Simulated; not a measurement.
## MnSe2 (model structure): convergence and level of theory in optics

How far do the settings move the optical read-outs of MnSe2 (model structure)? The cell was made here by substitution or stacking, whether or not such a phase is known.

Main program and level: unnamed code; DFT, PBE, plane-wave PAW, default files, scalar-relativistic, independent-particle optical response without local fields.

This is a report of a sequence of runs, with most program output left out.

### 1. The starting structure

The cell holds 3 atoms: 2 Se and 1 Mn. Cell: a = 3.622 Å, b = 3.622 Å, c = 29.433 Å, α = 90.0°, β = 90.0°, γ = 60.0°. All S replaced by Se in a single layer of MnS2. Vacuum lies along c. The height across the vacuum is the one that the program set for its solve, not the one typed.

### 2. Relaxation

The structure was built or cut out here, so it is relaxed before any spectrum is computed.

This step: DFT, PBE, plane-wave PAW, default files, scalar-relativistic, relaxation.

Input file input.yaml:

```yaml
crystal:
  lattice:
    - [3.62226785, 0.0, 0.0]
    - [1.81113393, 3.13697597, 0.0]
    - [0.0, 0.0, 18.61412791]
  atoms:
    - { symbol: Se, position: [0.0, 0.0, 0.57565133] }
    - { symbol: Se, position: [0.66666667, 0.66666667, 0.42434867] }
    - { symbol: Mn, position: [0.33333333, 0.33333333, 0.5], spin: 4.0 }
  periodic: [true, true, false]
magnetization:
  spin_polarized: true
kpoints:
  mp_grid: { grid: [9, 9, 1] }
scf:
  occupations: { method: fermi_dirac, width: 0.05 }
hamiltonian:
  xc: pbe
  pseudopotentials: { kind: paw }
output:
  forces: true
  stress: true
relax:
  f_tol: 0.02
  max_steps: 50
  cell: {}
```

The run is started by

```sh
dft run input.yaml --threads 4 --pin off --max-ram 8192MiB --backend cpu --events-out ev --progress --plain --runs-dir out
```

Wall time 31 s (4 threads of Intel Xeon Platinum 8175M at 2.50GHz (Skylake/Cascade Lake), shared host); peak memory 0.87 GiB.

With the open boundary the program solves in a cell lengthened to 29.4 Å along the normal; volumes below are of that cell.

The steps of the relaxation:

| step | energy less that of the first step (eV) | largest force component (eV/Å) | volume (Å³) |
| --- | --- | --- | --- |
| 1 | 0.0000 | 0.3374 | 334.44 |
| 2 | -0.0394 | 0.0684 | 325.25 |
| 3 | -0.0604 | 0.0947 | 312.71 |
| 4 | -0.0624 | 0.0230 | 304.71 |
| 5 | -0.0637 | 0.0023 | 307.56 |
| 6* | -0.0629 | 0.0023 | 307.56 |

Relaxation steps marked * repeat the geometry before them on a plane-wave basis chosen anew for their cell, so energy and pressure can jump there.

Forces are held to the 12 operations that the run works with; a distortion that breaks them can't arise in this run.

```
cell as run  before  after  change
      a (Å)   3.622  3.474  -4.1 %
      b (Å)   3.622  3.474  -4.1 %
```

The atoms that moved most (Å, along periodic axes as changes of fractional coordinates times the final cell, across vacuum about the mean position):

```
atom     dx     dy      dz  length
 Se1  0.000  0.000   0.031   0.031
 Se2  0.000  0.000  -0.031   0.031
```

Final coordinates:

```xyz
3
Lattice="3.4737 0.0000 0.0000 1.7368 3.0083 0.0000 0.0000 0.0000 29.4327" Properties=species:S:1:pos:R:3
Se    0.0000    0.0000   10.7460
Se    3.4737    2.0055    7.8681
Mn    1.7368    1.0028    9.3071
```

The relaxation ends with a largest force component of 0.0023 eV/Å.

### 3. Spectrum

The spectrum is a sum over vertical transitions between filled and empty bands at the fixed density, so many empty bands are needed.

This step: DFT, PBE, plane-wave PAW, default files, scalar-relativistic, independent-particle optical response without local fields.

input.yaml, the sections that differ from step 2:

```yaml
crystal:
  lattice:
    - [3.4736629149, -2.8e-09, 0.0]
    - [1.7368314598, 3.0082803271, 0.0]
    - [0.0, 0.0, 17.88]
  atoms:
    - { symbol: Se, position: [0.0, 0.0, 0.5804779033] }
    - { symbol: Se, position: [0.6666666667, 0.6666666667, 0.4195220967] }
    - { symbol: Mn, position: [0.3333333333, 0.3333333333, 0.5], spin: 4.0 }
kpoints:
  mp_grid: { grid: [12, 12, 1] }
output:
  optics:
    e_range: [0, 15]
    de: 0.05
    sigma: 0.05
    drude_damping: 0.05
    nscf_kmesh: { grid: [21, 21, 1] }
    bands: { spectra_wanted_up_to: 15 }
# magnetization, scf, hamiltonian: as in step 2
# relax: removed
```

The job ended after 63 s (4 threads; peak memory 2.1 GiB; 4 min of CPU time).

Read-outs, printed or worked out from the files:

- magnetization: 2.819 μB
- absolute magnetization: 3.213 μB
- site moments: -0.06224, -0.06224, 2.803 μB
- strongest absorbance peak: 2.894 eV
- peak absorbance: 14.99 %
- bands summed: 71
- spectra valid up to: 22.25 eV
- program's estimate of the k-sum error in Im epsilon: 0.38 %
- electrons in the f-sum: 18.41

The absorbance of the free sheet, E ∥ x or y has structure finer than the step of the table below, so its rows give means over 0.5 eV, whole bins alone (the curve runs from 0.3 to 15 eV). Peaks (eV: height): 1.45: 12.1, 2.90: 15.0, 3.85: 11.4, 8.60: 11.5, 9.15: 12.2, 9.65: 14.6, 11.65: 11.5.

Absorbance of the free sheet, E ∥ x or y against photon energy; means over each step:

photon energy (eV), absorbance of the free sheet, E ∥ x or y (%) and a bar from the least value:
```
      1.0        5.8 #####
      1.5        9.9 ###################
      2.0        8.0 ############
      2.5        8.7 ###############
      3.0       13.1 ##############################
      3.5        9.6 ##################
      4.0        8.5 ##############
      4.5        7.0 #########
      5.0        6.1 ######
      5.5        4.4 
      6.0        4.9 ##
      6.5        6.0 ######
      7.0        8.2 #############
      7.5        7.2 ##########
      8.0        8.6 ##############
      8.5        9.3 #################
      9.0       10.9 ######################
      9.5       13.0 ##############################
     10.0       12.8 #############################
     10.5       11.8 ##########################
     11.0       10.3 ####################
     11.5       10.1 ####################
     12.0       10.1 ####################
     12.5        7.4 ##########
     13.0        6.6 ########
     13.5        6.7 ########
     14.0        6.3 ######
     14.5        5.7 #####
```

### 4. Functional r2SCAN

The geometry of step 3 again, with the functional and the cutoff changed.

One rung up from the GGA: a meta-GGA.

This step: DFT, r2SCAN, plane-wave PAW, default files, scalar-relativistic, independent-particle optical response without local fields.

input.yaml: that of step 3 with these lines changed.

```diff
@@ -16,3 +16,3 @@
 hamiltonian:
-  xc: pbe
+  xc: r2scan
   pseudopotentials: { kind: paw }
```

Total energies of two functionals don't compare. The cutoff isn't typed and follows the default for these files.

The job ended after 3.7 min (4 threads; peak memory 2.8 GiB).

This step gave:

* magnetization: 3.011 μB
* absolute magnetization: 3.809 μB
* site moments: -0.1304, -0.1304, 3.200 μB
* strongest absorbance peak: 3.347 eV
* peak absorbance: 16.58 %
* bands summed: 70
* spectra valid up to: 22.51 eV
* program's estimate of the k-sum error in Im epsilon: 0.18 %
* electrons in the f-sum: 19.18

Bands touch or overlap by little at this level, so the carriers are few and their weight hangs on smearing, mesh and functional.

The absorbance of the free sheet has structure finer than the step of the table below, so its rows give means over 0.25 eV, whole bins alone (the curve runs from 0.3 to 15 eV). Peaks (eV: height): base run 1.450: 12.1, 2.900: 15.0, 3.850: 11.4, 8.600: 11.5, 9.150: 12.2, 9.650: 14.6, 11.650: 11.5; functional r2SCAN 1.500: 14.0, 2.250: 12.2, 2.650: 10.5, 3.350: 16.6, 5.350: 9.88, 10.300: 14.0, 10.750: 15.3.

The runs together. The absorbance of the free sheet by photon energy; means over each step:

```
photon energy (eV)  base run (%)  functional r2SCAN (%)
              0.50          4.70                   1.19
              0.75          5.73                   5.06
              1.00          5.62                   5.13
              1.25          7.27                   5.56
              1.50          11.1                   11.7
              1.75          8.56                   9.18
              2.00          7.86                   8.38
              2.25          8.65                   10.4
              2.50          7.74                   8.91
              2.75          12.0                   8.52
              3.00          13.4                   6.69
              3.25          11.1                   11.4
              3.50          9.66                   11.9
              3.75          9.50                   9.09
              4.00          8.20                   8.57
              4.25          7.49                   8.97
              4.50          6.74                   7.46
              4.75          6.28                   7.11
              5.00          5.82                   7.15
              5.25          6.48                   7.54
              5.50          4.10                   5.73
              5.75          3.86                   4.69
              6.00          5.11                   4.19
              6.25          5.54                   3.88
              6.50          5.73                   2.84
              6.75          7.82                   6.69
              7.00          8.06                   4.44
              7.25          7.39                   6.11
              7.50          7.29                   8.27
              7.75          7.35                   8.15
              8.00          8.99                   8.31
              8.25          8.23                   8.14
              8.50          9.43                   8.40
              8.75          10.3                   9.28
              9.00          10.9                   8.83
              9.25          11.3                   9.69
              9.50          13.5                   10.8
              9.75          13.3                   11.4
             10.00          12.7                   12.5
             10.25          12.8                   13.4
             10.50          11.9                   11.8
             10.75          10.6                   14.0
             11.00          10.3                   12.4
             11.25          9.73                   11.5
             11.50          9.82                   11.3
             11.75          10.9                   11.3
             12.00          9.92                   11.1
             12.25          9.34                   10.9
             12.50          7.00                   10.8
             12.75          6.75                   9.78
             13.00          6.59                   9.97
             13.25          6.63                   9.19
             13.50          6.73                   7.17
             13.75          6.57                   7.33
             14.00          6.27                   7.10
             14.25          5.91                   7.24
             14.50          5.80                   6.68
             14.75          5.31                   6.20
```

The strongest peak goes from 2.89 to 3.35 eV, at 3.6 times the base run's time.

### 5. Spin-orbit coupling

Does spin-orbit coupling matter here? It needs spinor wave functions, so it costs several times more.

This step: DFT, PBE, plane-wave PAW, default files, with spin-orbit coupling, independent-particle optical response without local fields.

input.yaml, the sections that differ from step 4:

```yaml
crystal:
  lattice:
    - [3.4736629149, -2.8e-09, 0.0]
    - [1.7368314598, 3.0082803271, 0.0]
    - [0.0, 0.0, 17.88]
  atoms:
    - { symbol: Se, position: [0.0, 0.0, 0.5804779033] }
    - { symbol: Se, position: [0.6666666667, 0.6666666667, 0.4195220967] }
    - { symbol: Mn, position: [0.3333333333, 0.3333333333, 0.5], spin: 4.0, spin_axis: [0.0, 0.0, 1.0] }
magnetization:
  noncollinear: true
  spin_orbit: true
hamiltonian:
  xc: pbe
  pseudopotentials: { kind: paw_fr }
# kpoints, scf, output: as in step 4
```

It took 9.1 min on 4 threads; peak memory 3.3 GiB.

Read-outs, printed or worked out from the files:

| Quantity | Value |
| --- | --- |
| magnetization | 2.818 μB |
| absolute magnetization | 3.208 μB |
| strongest absorbance peak | 9.635 eV |
| peak absorbance | 14.42 % |
| bands summed | 138 |
| spectra valid up to | 21.79 eV |
| program's estimate of the k-sum error in Im epsilon | 0.17 % |
| electrons in the f-sum | 18.28 |

The absorbance of the free sheet has structure finer than the step of the table below, so its rows give means over 0.5 eV, whole bins alone (the curve runs from 0.3 to 15 eV). Peaks (eV: height): base run 1.45: 12.1, 2.90: 15.0, 3.85: 11.4, 8.60: 11.5, 9.15: 12.2, 9.65: 14.6, 11.65: 11.5; spin-orbit coupling 1.45: 12.2, 2.25: 9.63, 2.90: 14.2, 3.85: 11.1, 6.80: 9.50, 9.65: 14.4, 11.65: 11.7.

The runs together. The absorbance of the free sheet by photon energy; means over each step:

| photon energy (eV) | base run (%) | spin-orbit coupling (%) |
| --- | --- | --- |
| 1.0 | 5.76 | 5.82 |
| 1.5 | 9.91 | 9.72 |
| 2.0 | 7.95 | 8.14 |
| 2.5 | 8.72 | 8.88 |
| 3.0 | 13.1 | 12.9 |
| 3.5 | 9.65 | 9.58 |
| 4.0 | 8.54 | 8.62 |
| 4.5 | 6.96 | 6.93 |
| 5.0 | 6.14 | 6.08 |
| 5.5 | 4.39 | 4.45 |
| 6.0 | 4.89 | 5.04 |
| 6.5 | 6.00 | 6.00 |
| 7.0 | 8.15 | 8.10 |
| 7.5 | 7.24 | 7.25 |
| 8.0 | 8.56 | 8.49 |
| 8.5 | 9.35 | 9.33 |
| 9.0 | 10.9 | 10.9 |
| 9.5 | 13.0 | 12.9 |
| 10.0 | 12.8 | 12.9 |
| 10.5 | 11.8 | 11.8 |
| 11.0 | 10.3 | 10.3 |
| 11.5 | 10.1 | 10.1 |
| 12.0 | 10.1 | 10.1 |
| 12.5 | 7.39 | 7.41 |
| 13.0 | 6.62 | 6.66 |
| 13.5 | 6.72 | 6.72 |
| 14.0 | 6.26 | 6.28 |
| 14.5 | 5.72 | 5.68 |

The strongest peak, at 2.89 eV before, now lies at 9.64 eV (another peak of like height takes the lead), at 8.7 times the base run's time.

### 6. Another setting tried

In this try the input is made faulty on purpose, to show what that does.

This step: DFT, PBE, plane-wave PAW, default files, scalar-relativistic, independent-particle optical response without local fields.

Input file input.yaml:

```yaml
crystal:
  lattice:
    - [3.4736629149, -2.8e-09, 0.0]
    - [1.7368314598, 3.0082803271, 0.0]
    - [0.0, 0.0, 17.88]
  atoms:
    - { symbol: Se, position: [0.0, 0.0, 0.5804779033] }
    - { symbol: Se, position: [0.6666666667, 0.6666666667, 0.4195220967] }
    - { symbol: Mn, position: [0.3333333333, 0.3333333333, 0.5], spin: 4.0 }
magnetization:
  spin_polarized: true
kpoints:
  mp_grid: { grid: [12, 12, 1] }
scf:
  occupations: { method: fermi_dirac, width: 0.05 }
  n_extra_bands: 1
  max_iter: 60
hamiltonian:
  xc: pbe
  pseudopotentials: { kind: paw }
output:
  optics:
    e_range: [0, 15]
    de: 0.05
    sigma: 0.05
    drude_damping: 0.05
    nscf_kmesh: { grid: [21, 21, 1] }
    bands: scf
```

Run time: 0.09 s. Hardware: 4 threads; peak memory 0.11 GiB.

The run ended with an error.

The program's message: “Error: inconsistent input (scf.n_extra_bands): n_bands = 25 cannot host the net starting moment |Σ_I m_I| = 4.0000 μB: with N_el = 47 the majority spin channel must hold (N_el + |M|)/2 = 25.5000 elect …”

The change that led to it: output.optics.bands = "scf" and scf.n_extra_bands = 1.

The cure is to go back to the base run's input.

(Continued in part 2 of 2.)

[Logs are printed without paths, hosts, clocks, repeated set-up lines and the standing remarks that a program may print on its own settings, such as how far it seeks lower states.]

[Hosts, paths, dates, database ids (printed as entryN), source tags and the programs' standing remarks are cut or masked in the printed files.]
